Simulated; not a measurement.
## Optical response of a layer of MoSe2 (model structure)

Wanted: the polarisability per area and the absorbance of a MoSe2 (model structure) sheet. The cell was made here by substitution or stacking, whether or not such a phase is known.

Calculated with an electronic-structure code; DFT, PBE, plane-wave PAW, default files, scalar-relativistic, independent-particle optical response without local fields.

Most raw output is cut from this account.

**1. Starting point**

The cell holds 3 atoms: 1 Mo and 2 Se. Its edges and angles: a = 3.394 Å, b = 3.394 Å, c = 30.419 Å, α = 90.0°, β = 90.0°, γ = 60.0°. All S replaced by Se in a single layer of MoS2. Vacuum lies along c. The height across the vacuum is the one that the program set for its solve, not the one typed.

**2. Relaxation**

Spectra hang on bond lengths, so the cell is first brought to its minimum.

This step: DFT, PBE, plane-wave PAW, default files, scalar-relativistic, relaxation.

Input file input.yaml:

```yaml
crystal:
  lattice:
    - [3.3943956, 0.0, 0.0]
    - [1.6971978, 2.93963283, 0.0]
    - [0.0, 0.0, 19.08115]
  atoms:
    - { symbol: Mo, position: [0.66666667, 0.66666667, 0.5001731] }
    - { symbol: Se, position: [0.0, 0.0, 0.41327313] }
    - { symbol: Se, position: [0.0, 0.0, 0.58672687] }
  periodic: [true, true, false]
kpoints:
  mp_grid: { grid: [9, 9, 1] }
scf:
  occupations: { method: fermi_dirac, width: 0.05 }
hamiltonian:
  xc: pbe
  pseudopotentials: { kind: paw }
output:
  forces: true
  stress: true
relax:
  f_tol: 0.02
  max_steps: 50
  cell: {}
```

Command:

```console
dft run input.yaml --threads 4 --pin off --max-ram 8192MiB --backend cpu --events-out ev --progress --plain --runs-dir out
```

It took 13 s on 4 threads of Arm Neoverse V2, shared host; peak memory 0.56 GiB; 48 s of CPU time.

With the open boundary the program solves in a cell lengthened to 30.4 Å along the normal; volumes below are of that cell.

The steps of the relaxation:

```tsv
step	energy less that of the first step (eV)	largest force component (eV/Å)	volume (Å³)
1	0.0000	0.2094	303.53
2	-0.0373	0.0902	286.54
3	-0.0406	0.0887	290.75
4	-0.0409	0.0237	290.50
5	-0.0409	0.0003	290.35
6*	-0.0406	0.0003	290.35
```

Relaxation steps marked * repeat the geometry before them on a plane-wave basis chosen anew for their cell, so energy and pressure can jump there.

The run keeps the 6 symmetry operations that it works with, so distortions that break them were not tested.

```tsv
cell as run	before	after	change
a (Å)	3.394	3.320	-2.2 %
b (Å)	3.394	3.320	-2.2 %
```

The atoms that moved most (Å, along periodic axes as changes of fractional coordinates times the final cell, across vacuum about the mean position):

```tsv
atom	dx	dy	dz	length
Se3	0.000	0.000	0.015	0.015
Se2	0.000	0.000	-0.013	0.013
```

The relaxed structure:

```xyz
3
Lattice="3.3198 0.0000 0.0000 1.6599 2.8751 0.0000 0.0000 0.0000 30.4194" Properties=species:S:1:pos:R:3
Mo    3.3198    1.9167    9.5417
Se    0.0000    0.0000    7.8727
Se    0.0000    0.0000   11.2106
```

The relaxation ends with a largest force component of 3.2e-4 eV/Å.

**3. Ground state and bands**

First the ground state: is it a metal or has it a gap?

This step: DFT, PBE, plane-wave PAW, default files, scalar-relativistic, ground state.

The cell differs from the one that the last finished run ended in (c 30.419 → 18.340 Å).

Input file input.yaml:

```yaml
crystal:
  lattice:
    - [3.3198478681, 0.0, 0.0]
    - [1.659923934, 2.8750725904, 0.0]
    - [0.0, 0.0, 18.34]
  atoms:
    - { symbol: Mo, position: [0.6666666667, 0.6666666667, 0.5000006792] }
    - { symbol: Se, position: [0.0, 0.0, 0.4090009577] }
    - { symbol: Se, position: [0.0, 0.0, 0.5909990423] }
kpoints:
  mp_grid: { grid: [9, 9, 1] }
  band_path:
    path:
      - [0.0, 0.0, 0.0]
      - [0.0, -0.5, 0.0]
      - [0.33333333, -0.33333333, 0.0]
      - [0.0, 0.0, 0.0]
    npoints: 20
scf:
  occupations: { method: fermi_dirac, width: 0.05 }
  n_extra_bands: 7
hamiltonian:
  xc: pbe
  pseudopotentials: { kind: paw }
output:
  forces: true
  stress: true
  populations: true
  write_bands: true
```

Elapsed: 5 s, on 4 threads; peak memory 0.53 GiB.

Read-outs, printed or worked out from the files:

```
free energy                  : -15896.2267 eV
Fermi energy                 : 1.413 eV
gap by band count            : 1.449 eV
electrons                    : 46
symmetry operations          : 12
gap on the path              : 1.449 eV
least direct gap on the path : 1.449 eV
```

There is a gap, 1.45 eV on the path, so no carriers' term is needed.

Electronic bands along the path, in eV, zero at the Fermi level; v1 is the highest filled band, c1 the lowest empty one:

```tsv
point	v4	v3	v2	v1	c1	c2	c3	c4
Γ	-2.54	-1.88	-1.88	-0.98	2.10	2.10	2.34	2.34
halfway	-2.81	-2.13	-2.06	-1.50	1.10	1.50	1.79	2.89
M	-3.47	-2.60	-1.42	-1.40	1.14	1.56	2.79	3.27
halfway	-3.67	-2.99	-2.61	-0.97	1.08	1.83	2.33	3.22
K	-4.11	-3.63	-2.83	-0.72	0.72	1.86	2.32	3.60
halfway	-3.61	-2.44	-1.73	-1.44	0.90	1.45	1.56	3.10
Γ	-2.54	-1.88	-1.88	-0.98	2.10	2.10	2.34	2.34
```

**4. Spectrum**

With the density converged, the vertical transitions are summed over the zone.

This step: DFT, PBE, plane-wave PAW, default files, scalar-relativistic, independent-particle optical response without local fields.

input.yaml, the sections that differ from step 3:

```yaml
kpoints:
  mp_grid: { grid: [9, 9, 1] }
scf:
  occupations: { method: fixed }
output:
  optics:
    e_range: [0, 10]
    de: 0.05
    sigma: 0.05
    nscf_kmesh: { grid: [18, 18, 1] }
    bands: { spectra_wanted_up_to: 10 }
# crystal, hamiltonian: as in step 3
```

The job ended after 32 s (4 threads; peak memory 1.1 GiB).

This step gave:

```
static polarisability along x                         : 8.470 Å
onset (0.5 % absorbance, or the direct gap if higher) : 1.449 eV
strongest absorbance peak                             : 2.367 eV
peak absorbance                                       : 25.63 %
least direct gap on the mesh                          : 1.449 eV
bands summed                                          : 45
spectra valid up to                                   : 13.18 eV
program's estimate of the k-sum error in Im epsilon   : 0.16 %
electrons in the f-sum                                : 20.31
```

The absorbance of the free sheet, E ∥ x or y has structure finer than the step of the table below, so its rows give means over 0.25 eV, whole bins alone (the curve runs from 0 to 10 eV). Peaks (eV: height): 2.350: 25.2, 3.000: 24.2, 3.900: 23.0, 4.650: 18.2, 5.850: 19.0, 8.000: 9.06, 9.750: 18.2.

Absorbance of the free sheet, E ∥ x or y against photon energy; means over each step:

```tsv
photon energy (eV)	absorbance of the free sheet, E ∥ x or y (%)
1.00	0
1.25	0.0213
1.50	3.22
1.75	4.66
2.00	5.73
2.25	14.6
2.50	20.0
2.75	11.0
3.00	20.1
3.25	20.1
3.50	14.9
3.75	16.0
4.00	19.6
4.25	14.9
4.50	14.9
4.75	15.8
5.00	13.7
5.25	13.7
5.50	15.3
5.75	17.6
6.00	12.7
6.25	9.65
6.50	5.52
6.75	7.85
7.00	7.29
7.25	6.16
7.50	3.39
7.75	6.59
8.00	8.12
8.25	6.08
8.50	6.98
8.75	7.80
9.00	8.65
9.25	11.0
9.50	15.1
9.75	17.3
```

The Im polarisability per area, E ∥ x or y has structure finer than the step of the table below, so its rows give means over 0.25 eV, whole bins alone (the curve runs from 0 to 10 eV). Peaks (eV: height): 2.350: 23.5, 3.000: 17.2, 3.900: 12.3.

The Im polarisability per area, E ∥ x or y by photon energy; means over each step:

```tsv
photon energy (eV)	Im polarisability per area, E ∥ x or y (Å)
1.00	0
1.25	0.0242
1.50	3.46
1.75	4.41
2.00	4.81
2.25	12.7
2.50	16.6
2.75	7.12
3.00	13.6
3.25	12.4
3.50	7.93
3.75	8.11
4.00	9.81
4.25	6.52
4.50	6.14
4.75	6.28
5.00	5.02
5.25	4.78
5.50	5.20
5.75	5.91
6.00	3.90
6.25	2.71
6.50	1.42
6.75	1.99
7.00	1.77
7.25	1.44
7.50	0.736
7.75	1.43
8.00	1.74
8.25	1.24
8.50	1.39
8.75	1.52
9.00	1.66
9.25	2.11
9.50	2.97
9.75	3.42
```

Re polarisability per area, E ∥ x or y against photon energy:

```tsv
photon energy (eV)	Re polarisability per area, E ∥ x or y (Å)
0.00	8.47
0.25	8.54
0.50	8.75
0.75	9.16
1.00	9.87
1.25	11.3
1.50	13.8
1.75	11.6
2.00	13.3
2.25	20.4
2.50	-1.58
2.75	4.17
3.00	5.42
3.25	1.41
3.50	-0.928
3.75	2.56
4.00	-3.28
4.25	-1.84
4.50	-0.854
4.75	-2.78
5.00	-1.76
5.25	-0.799
5.50	-0.874
5.75	-2.14
6.00	-4.14
6.25	-3.21
6.50	-2.11
6.75	-1.73
7.00	-1.56
7.25	-2.17
7.50	-0.906
7.75	0.0874
8.00	-0.639
8.25	-0.503
8.50	0.169
8.75	0.191
9.00	0.358
9.25	1.10
9.50	0.0396
9.75	-0.263
10.00	-1.31
```

**5. Static response with local fields**

A static field by perturbation theory: the induced potential is included, and the Born charges come with it.

This step: DFT, PBE, plane-wave PAW, default files, scalar-relativistic, static field response by perturbation theory with local fields.

input.yaml, the sections that differ from step 4:

```yaml
crystal:
  lattice:
    - [3.3198478681, 0.0, 0.0]
    - [1.659923934, 2.8750725904, 0.0]
    - [0.0, 0.0, 18.34]
  atoms:
    - { symbol: Mo, position: [0.6666666667, 0.6666666667, 0.5000006792] }
    - { symbol: Se, position: [0.0, 0.0, 0.4090009577] }
    - { symbol: Se, position: [0.0, 0.0, 0.5909990423] }
  periodic: [true, true, false]
dielectric: {}
# kpoints, scf, hamiltonian: as in step 4
# output: removed
```

Wall time 57 s (4 threads); peak memory 1.4 GiB.

Numbers from this step:

```
static polarisability along x : 8.057 Å
```

Polarisability per area with local fields (Å):

```
8.06 0.00 0.00
0.00 8.06 0.00
0.00 0.00 0.44
```

Diagonal elements. Born, by row:

```tsv
atom	Z*xx (e)	Z*yy (e)	Z*zz (e)
Mo1	-1.76	-1.76	-0.101
Se2	0.88	0.88	0.05
Se3	0.88	0.88	0.05
```

The principal values of the polarisability per area with local fields are 0.44, 8.06 and 8.06 Å.

**6. Outcome**

```json
{
 "gap on the path": "1.45 eV",
 "least direct gap on the path": "1.45 eV",
 "static polarisability along x": "8.47 Å",
 "onset (0.5 % absorbance, or the direct gap if higher)": "1.45 eV",
 "strongest absorbance peak": "2.37 eV",
 "peak absorbance": "25.6 %",
 "static polarisability along x (static response with local fields)": "8.06 Å"
}
```

**Reading.** At this level (PBE, independent particles) the MoSe2 sheet has a static in-plane polarisability of 8.47 Å (8.06 Å with local fields) and absorbs 12.0 % of green light at normal incidence. The gap on the path is direct, 1.45 eV. Lines 0.05 eV wide carry a tail of absorption under the direct gap, past the threshold already at 1.40 eV. In the base run the highest peak of the absorbance is 25.6 % of normally incident light, at 2.37 eV (E ∥ x, up to 10 eV). With local fields and the functional's kernel the static response is 8.06 against 8.47 for independent particles (-5 %). In the base spectrum excitons and phonon-assisted transitions are missing, and so are local fields; PBE gaps are as a rule too small, which pulls the onset down and the polarisability up. In the base run ε includes the program's bounded estimate of what the bands above those summed add. In the base run the cell is 18.3 Å high, and the in-plane polarisability is (ε − 1) times that height over 4π; a run in another cell uses its own height.

[Logs are printed without paths, hosts, clocks, repeated set-up lines and the standing remarks that a program may print on its own settings, such as how far it seeks lower states.]

[Hosts, paths, dates, database ids (printed as entryN), source tags and the programs' standing remarks are cut or masked in the printed files.]
